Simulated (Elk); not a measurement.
## Which kernel shows the exciton? All-electron spectra of CsCaH3 (Pm-3m)

Wanted: ε₂ and ε(0) of CsCaH3 (Pm-3m) at five levels, with cost.

Calculated with Elk 11.2.3 (patched build); LDA with a scissors shift, linear response and BSE, all-electron APW+lo.

Report form: the programs' logs are mostly left out.

## Step 1: Starting point

The structure is cubic, space group Pm-3m (No. 221). Conventional cell: a = 4.621 Å, b = 4.621 Å, c = 4.621 Å, α = 90.00°, β = 90.00°, γ = 90.00°. Nearest to Cs lie 12 H at 3.27 Å. Ca has 6 H at 2.31 Å nearest. Nearest to H lie 2 Ca at 2.31 Å and 8 H at 3.27 Å and 4 Cs at 3.27 Å. Farther neighbours are not listed.

The cell and positions are those that the Materials Project relaxed with its own functionals (PBE, PBE+U or r2SCAN), kept fixed. Spin-orbit coupling is left out unless a step names it.

## Step 2: Ground state

File elk.in:

```
tasks
  0

xctype
  3

rgkmax
  8.5

gmaxvr
  18.0

lmaxapw
  10

lmaxo
  8

nxlo
  2

lorbcnd
  .true.

autolinengy
  .true.

tshift
  .false.

ngridk
  4 4 4

swidth
  0.0005

maxscl
  80

sppath
  './'

avec
  8.7327759110 0.0000000000 0.0000000000
  0.0000000000 8.7327759110 0.0000000000
  0.0000000000 0.0000000000 8.7327759110

atoms
  3
  'Cs.in'
  1
  0.0000000000 0.0000000000 0.0000000000
  'Ca.in'
  1
  0.5000000000 0.5000000000 0.5000000000
  'H.in'
  3
  0.5000000000 0.0000000000 0.5000000000
  0.0000000000 0.5000000000 0.5000000000
  0.5000000000 0.5000000000 0.0000000000
```

The run is started by

```sh
OMP_NUM_THREADS=4 elk > log
```

Wall time 66 s (4 threads of Arm Neoverse V2, shared host); peak memory 0.58 GiB.

Gap 2.81 eV, least direct gap 2.81 eV on this mesh.

## Step 3: TB09 potential

The TB09 potential is fitted to give wider gaps than a GGA at the cost of a density functional; the difference of the two least direct gaps sets the scissors shift.

elk.in: that of step 2 with these lines changed.

```diff
@@ -4,3 +4,3 @@
 xctype
-  3
+  100 208 12
 
@@ -18,9 +18,3 @@
 
-nxlo
-  2
-
 lorbcnd
-  .true.
-
-autolinengy
   .true.
@@ -37,3 +31,12 @@
 maxscl
-  80
+  35
+
+mixtype
+  3
+
+epspot
+  1.e-5
+
+epsengy
+  1.0
```

The run is started by

```sh
OMP_NUM_THREADS=4 elk > log
```

It took 3.2 min on 4 threads; peak memory 0.57 GiB.

Gap 4.78 eV, least direct gap 4.78 eV on this mesh. The potential's own target was not met, but the gap had settled. The shift taken is 1.970 eV.

## Step 4: Shifted mesh for spectra

Spectra converge faster on a mesh shifted off the symmetry points, so the states are solved again there.

elk.in: that of step 3 with these lines changed.

```diff
@@ -4,3 +4,3 @@
 xctype
-  100 208 12
+  3
 
@@ -18,3 +18,9 @@
 
+nxlo
+  2
+
 lorbcnd
+  .true.
+
+autolinengy
   .true.
@@ -31,12 +37,9 @@
 maxscl
-  35
+  80
 
-mixtype
-  3
+vkloff
+  0.05 0.15 0.25
 
-epspot
-  1.e-5
-
-epsengy
-  1.0
+nempty
+  10
```

The run is started by

```sh
OMP_NUM_THREADS=4 elk > log
```

Run time: 5.4 min. Hardware: 4 threads; peak memory 0.7 GiB; 21 min of CPU time.

Gap 2.91 eV, least direct gap 2.92 eV on this mesh.

## Step 5: Independent particles

The simplest spectrum: a sum over transitions, no local fields.

elk.in: that of step 4 with these lines changed.

```diff
@@ -1,3 +1,4 @@
 tasks
-  0
+  120
+  121
 
@@ -33,8 +34,2 @@
 
-swidth
-  0.0005
-
-maxscl
-  80
-
 vkloff
@@ -44,2 +39,20 @@
   10
+
+swidth
+  0.00551
+
+scissor
+  0.07241
+
+gmaxrf
+  2.5
+
+wplot
+  275 100 0
+  0.0 0.5063
+
+optcomp
+  1 1
+  2 2
+  3 3
```

The run is started by

```sh
OMP_NUM_THREADS=4 elk > log
```

Elapsed: 5.9 s, on 4 threads; peak memory 0.35 GiB; 22 s of CPU time.

ε(0) = 3.19, tallest peak 5.05 at 8.37 eV.

## Step 6: RPA with local fields

Local fields come in through the Hartree kernel.

elk.in: that of step 5 with these lines changed.

```diff
@@ -1,4 +1,3 @@
 tasks
-  120
-  121
+  320
 
@@ -47,3 +46,3 @@
 gmaxrf
-  2.5
+  1.5
 
@@ -57,2 +56,5 @@
   3 3
+
+fxctype
+  1
```

The run is started by

```sh
OMP_NUM_THREADS=4 elk > log
```

Wall time 37 s (4 threads); peak memory 0.42 GiB.

ε(0) = 2.90, tallest peak 5.13 at 8.47 eV.

## Step 7: Bootstrap kernel

The bootstrap kernel is long-ranged and tied to the screening, and can bind an exciton.

elk.in: that of step 6 with these lines changed.

```diff
@@ -58,3 +58,3 @@
 fxctype
-  1
+  210
```

The run is started by

```sh
OMP_NUM_THREADS=4 elk > log
```

It took 37 s on 4 threads; peak memory 0.42 GiB.

ε(0) = 3.44, tallest peak 6.84 at 6.86 eV.

## Step 8: Adiabatic LDA kernel

A local kernel lacks the 1/q² term that binds excitons in a solid.

elk.in: that of step 7 with these lines changed.

```diff
@@ -58,3 +58,3 @@
 fxctype
-  210
+  3
```

The run is started by

```sh
OMP_NUM_THREADS=4 elk > log
```

The job ended after 42 s (4 threads; peak memory 0.42 GiB).

ε(0) = 3.07, tallest peak 5.28 at 8.42 eV.

## Step 9: Inverse dielectric matrix

The static inverse dielectric matrix screens the electron-hole attraction in the next steps.

elk.in: that of step 8 with these lines changed.

```diff
@@ -1,3 +1,3 @@
 tasks
-  320
+  180
 
@@ -46,3 +46,3 @@
 gmaxrf
-  1.5
+  2.5
 
@@ -56,5 +56,2 @@
   3 3
-
-fxctype
-  3
```

The run is started by

```sh
OMP_NUM_THREADS=4 elk > log
```

Wall time 14 min (4 threads); peak memory 0.42 GiB; 54 min of CPU time.

## Step 10: BSE

Light makes an electron and a hole together. The Bethe-Salpeter equation adds their screened attraction and their exchange, in a window of bands around the gap.

elk.in: that of step 9 with these lines changed.

```diff
@@ -1,3 +1,5 @@
 tasks
-  180
+  185
+  186
+  187
 
@@ -57,2 +59,8 @@
 
+nvbse
+  4
+
+ncbse
+  4
+
 sppath
```

The run is started by

```sh
OMP_NUM_THREADS=4 elk > log
```

The job ended after 3.8 min (4 threads; peak memory 0.47 GiB).

ε(0) = 2.39, tallest peak 5.85 at 4.76 eV; lowest state 4.119 eV.

The ε₂, BSE has structure finer than the step of the table below, so its rows give means over 0.5 eV, whole bins alone (the curve runs from 0 to 13.7 eV). Peaks (eV: height): 4.16: 4.91, 4.76: 5.85, 6.26: 2.86.

Broadening 0.15 eV; scissors 1.97 eV from TB09; shifted mesh; transition window only; mean of xx, yy and zz. Limits: finite bands, cutoff and mesh; exciton not shown settled in the k mesh. The ε₂, BSE by photon energy; means over each step:

photon energy (eV), ε₂, BSE and a bar:
```
      0.5       0.01 
      1.0       0.02 
      1.5       0.03 
      2.0       0.05 
      2.5       0.08 
      3.0       0.15 #
      3.5       0.38 ###
      4.0       2.65 ##################
      4.5       3.38 #######################
      5.0       4.44 ##############################
      5.5       2.22 ###############
      6.0       2.40 ################
      6.5       2.17 ###############
      7.0       1.44 ##########
      7.5       0.84 ######
      8.0       0.43 ###
      8.5       0.19 #
      9.0       0.10 #
      9.5       0.06 
     10.0       0.06 
     10.5       0.16 #
     11.0       0.48 ###
     11.5       0.41 ###
     12.0       0.57 ####
     12.5       0.53 ####
     13.0       0.35 ##
```

## Step 11: BSE, triplet (no exchange term)

elk.in: that of step 10 with these lines changed.

```diff
@@ -65,2 +65,5 @@
 
+hxbse
+  .false.
+
 sppath
```

The run is started by

```sh
OMP_NUM_THREADS=4 elk > log
```

It took 2.9 min on 4 threads; peak memory 0.41 GiB.

The lowest triplet lies at 3.976 eV; without spin-orbit coupling triplets are dark, so no spectrum is read.

## Step 12: BSE, no direct term

elk.in: that of step 11 with these lines changed.

```diff
@@ -65,3 +65,3 @@
 
-hxbse
+hdbse
   .false.
```

The run is started by

```sh
OMP_NUM_THREADS=4 elk > log
```

The job ended after 59 s (4 threads; peak memory 0.47 GiB; 5.4 min of CPU time).

ε(0) = 2.03, tallest peak 4.97 at 7.61 eV; lowest state 4.897 eV.

## Step 13: BSE, fewer transitions

elk.in: that of step 12 with these lines changed.

```diff
@@ -60,9 +60,6 @@
 nvbse
-  4
+  3
 
 ncbse
-  4
-
-hdbse
-  .false.
+  3
```

The run is started by

```sh
OMP_NUM_THREADS=4 elk > log
```

Wall time 2.9 min (4 threads); peak memory 0.41 GiB.

ε(0) = 1.91, tallest peak 4.58 at 4.76 eV; lowest state 4.122 eV.

## Step 14: BSE, beyond Tamm-Dancoff

elk.in: that of step 13 with these lines changed.

```diff
@@ -60,6 +60,9 @@
 nvbse
-  3
+  4
 
 ncbse
-  3
+  4
+
+bsefull
+  .true.
```

The run is started by

```sh
OMP_NUM_THREADS=4 elk > log
```

The job ended after 6.8 min (4 threads; peak memory 0.54 GiB; 27 min of CPU time).

ε(0) = 2.39, tallest peak 5.83 at 4.76 eV; lowest state 4.117 eV.

## Step 15: BSE, a keyword of another program

elk.in: that of step 14 with these lines changed.

```diff
@@ -65,4 +65,4 @@
 
-bsefull
-  .true.
+nbandso
+  4
```

The run is started by

```sh
OMP_NUM_THREADS=4 elk > log
```

Run time: 0.01 s. Hardware: 4 threads; peak memory 0.04 GiB.

The run stopped with an error after 0.01 s.

The program's words: Error(readinput): invalid block name : nbandso

The fault put into this input: a keyword that this program doesn't know.

## Step 16: The spectra together

All on the shifted 4×4×4 mesh, broadened by 0.15 eV. Times are wall times on 4 threads of Arm Neoverse V2, shared host, good to a factor of about two. BSE times leave out the screening step.

```tsv
level	ε(0)	tallest peak (eV)	height	lowest state (eV)	binding (eV)	time
independent particles	3.19	8.37	5.05	-	-	5.9 s
RPA with local fields	2.90	8.47	5.13	-	-	37 s
bootstrap kernel	3.44	6.86	6.84	-	-	37 s
adiabatic LDA kernel	3.07	8.42	5.28	-	-	42 s
BSE	2.39	4.76	5.85	4.119	0.768	3.8 min
BSE, triplet (no exchange term)	-	-	-	3.976	0.911	2.9 min
BSE, no direct term	2.03	7.61	4.97	4.897	-0.010	59 s
BSE, fewer transitions	1.91	4.76	4.58	4.122	0.764	2.9 min
BSE, beyond Tamm-Dancoff	2.39	4.76	5.83	4.117	0.769	6.8 min
```

## Step 17: Results

```json
{
 "LDA gap": "2.81 eV",
 "TB09 gap": "4.78 eV (loop not fully converged; the shift rests on it)",
 "lowest exciton, BSE": "4.12 eV (not settled in the k mesh)",
 "kernel nearest to BSE": "bootstrap kernel"
}
```

What this shows: Judged by the weight under ε₂ up to 1 eV above the direct gap, bootstrap kernel comes nearest to BSE (48 % of it); the others hold 24 % (independent particles), 22 % (adiabatic LDA kernel) and 18 % (RPA with local fields). BSE puts the lowest exciton at 4.12 eV, 0.77 eV under the least direct gap on this mesh; one mesh cell's Coulomb term is 0.76 eV, so the binding is not shown settled. Local fields lower ε(0) from 3.19 to 2.90. BSE gives 2.39 from its narrow window of bands, against 2.03 without the direct term. No kernel puts its tallest peak under the direct gap; smaller peaks under it are not judged by this test. The variant «triplet (no exchange term)» moves the lowest state by −0.143 eV. The variant «no direct term» moves the lowest state by +0.779 eV. The variant «fewer transitions» moves the lowest state by +0.004 eV. The variant «beyond Tamm-Dancoff» moves the lowest state by −0.001 eV. The mesh is coarse, so peak shapes are jagged and only trends between levels carry over. The shifted mesh breaks the symmetry, so axes that should agree can differ.

[Paths, hosts, dates, memory and timing lines, banners, echoed tables and standing remarks are left out of the program output.]

[Logs are printed without paths, hosts, clocks, repeated set-up lines and the standing remarks that a program may print on its own settings, such as how far it seeks lower states.]

[Runs of the session that timed out or met a known fault of the program may be left out.]

[Hosts, paths, dates, database ids (printed as entryN), source tags and the programs' standing remarks are cut or masked in the printed files.]
